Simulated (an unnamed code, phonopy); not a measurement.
## GaSb: B_T against temperature, fitted and tested on a withheld row

The database entry behind the starting cell differs from later determinations by our own check (about 0.4 % long), so it need not match the best structure at ambient conditions.

System: GaSb, 1 Ga and 1 Sb in the cell, space group F-43m. Cell as run: a = 4.394, b = 4.394, c = 4.394 Å, angles 60.0, 60.0, 60.0°, 2 atoms. From the study “GaSb (F-43m): phonons against volume”.

Method: DFT PBE, scalar-relativistic, plane waves, PAW (unnamed code). Settings shared by all rows: cutoff 420 eV. This functional closes the gap of a crystal that is a semiconductor, so the runs use smearing; on a Γ-centred mesh partly filled states at the band edge can then soften the optical modes and make the results hang on the k-mesh, which was not tested here.

Phonopy-qha, vinet fit of F(V) at each temperature; no electronic free energy.

The table, with one value held back:

| temperature (K) | B_T (GPa) |
| --- | --- |
| 100 | 43.95 |
| 150 | 43.60 |
| 200 | 43.22 |
| 250 | 42.84 |
| 300 | 42.44 |
| 350 | 42.05 |
| 400 | 41.65 |
| 450 | 41.25 |
| 500 | 40.84 |
| 550 | 40.44 |
| 600 | 40.03 |
| 650 | 39.62 |
| 700 | ? |
| 750 | 38.80 |
| 800 | 38.39 |
| 850 | 37.97 |

Choose a law, fit it, and give the withheld B_T (temperature = 700 K).

**Law.** Once most modes are excited, both the growth of the volume and the vibrations' own part of the curvature go almost in proportion to T, so B_T is close to a straight line. Only rows from 300 K up are used. In symbols, B_T = c0 + c1 τ, τ = T/100 K, with B_T in GPa.

**Fit.** Least squares on 11 rows: the means are 5.63636 for τ and 40.3164 for the value; the sums about the means are Sxx = 34.0455 and Sxy = -27.6995. So c1 = Sxy/Sxx = -0.8136 and c0 = 40.3164 − c1 × 5.63636 = 44.9021.

| temperature (K) | τ | computed | fit | computed − fit |
| --- | --- | --- | --- | --- |
| 300 | 3 | 42.44 | 42.461 | -0.021 |
| 350 | 3.5 | 42.05 | 42.054 | -0.005 |
| 400 | 4 | 41.65 | 41.648 | 0.002 |
| 450 | 4.5 | 41.25 | 41.241 | 0.009 |
| 500 | 5 | 40.84 | 40.834 | 0.006 |
| 550 | 5.5 | 40.44 | 40.427 | 0.013 |
| 600 | 6 | 40.03 | 40.020 | 0.010 |
| 650 | 6.5 | 39.62 | 39.614 | 0.006 |
| 750 | 7.5 | 38.80 | 38.800 | 0.000 |
| 800 | 8 | 38.39 | 38.393 | -0.003 |
| 850 | 8.5 | 37.97 | 37.986 | -0.017 |

The modulus falls by 0.814 GPa for each 100 K, 1.9 % of its value at 300 K.

**Prediction.** At temperature = 700 K, τ = 7, so the law predicts 39.207 GPa. The computed value is 39.21 GPa, within one unit of its last digit of the prediction. The row lies between fitted rows, so this is an interpolation. The miss is of the size of the rounding of the printed values.

Wall times in the study that this comes from, which may hold more runs than are used here (unnamed code, PBE, GaSb, 2 atoms, cutoff 420 eV), all on 4 threads of Arm Neoverse V2, shared host:

| run | k-mesh | q-mesh | runs | wall time |
| --- | --- | --- | --- | --- |
| SCF | 6×6×6 | – | 1 | 0.48 s |
| cell relaxation | 12×12×12 | – | 2 | 3.7 to 9.9 s each |
| DFPT phonons | 12×12×12 | 4×4×4 | 6 | 5.2 to 5.9 min each |
| SCF | 12×12×12 | – | 5 | 1.3 to 1.6 s each |

[Hosts, paths, dates, database ids (printed as entryN), source tags and the programs' standing remarks are cut or masked in the printed files.]

[A step with changed settings may run another functional than the one named; its input shows which.]

[Pressures of single members of a volume series are the stress at the run's cutoff; with an incomplete basis they can lie off −dE/dV of the same runs, and they are not shown converged.]
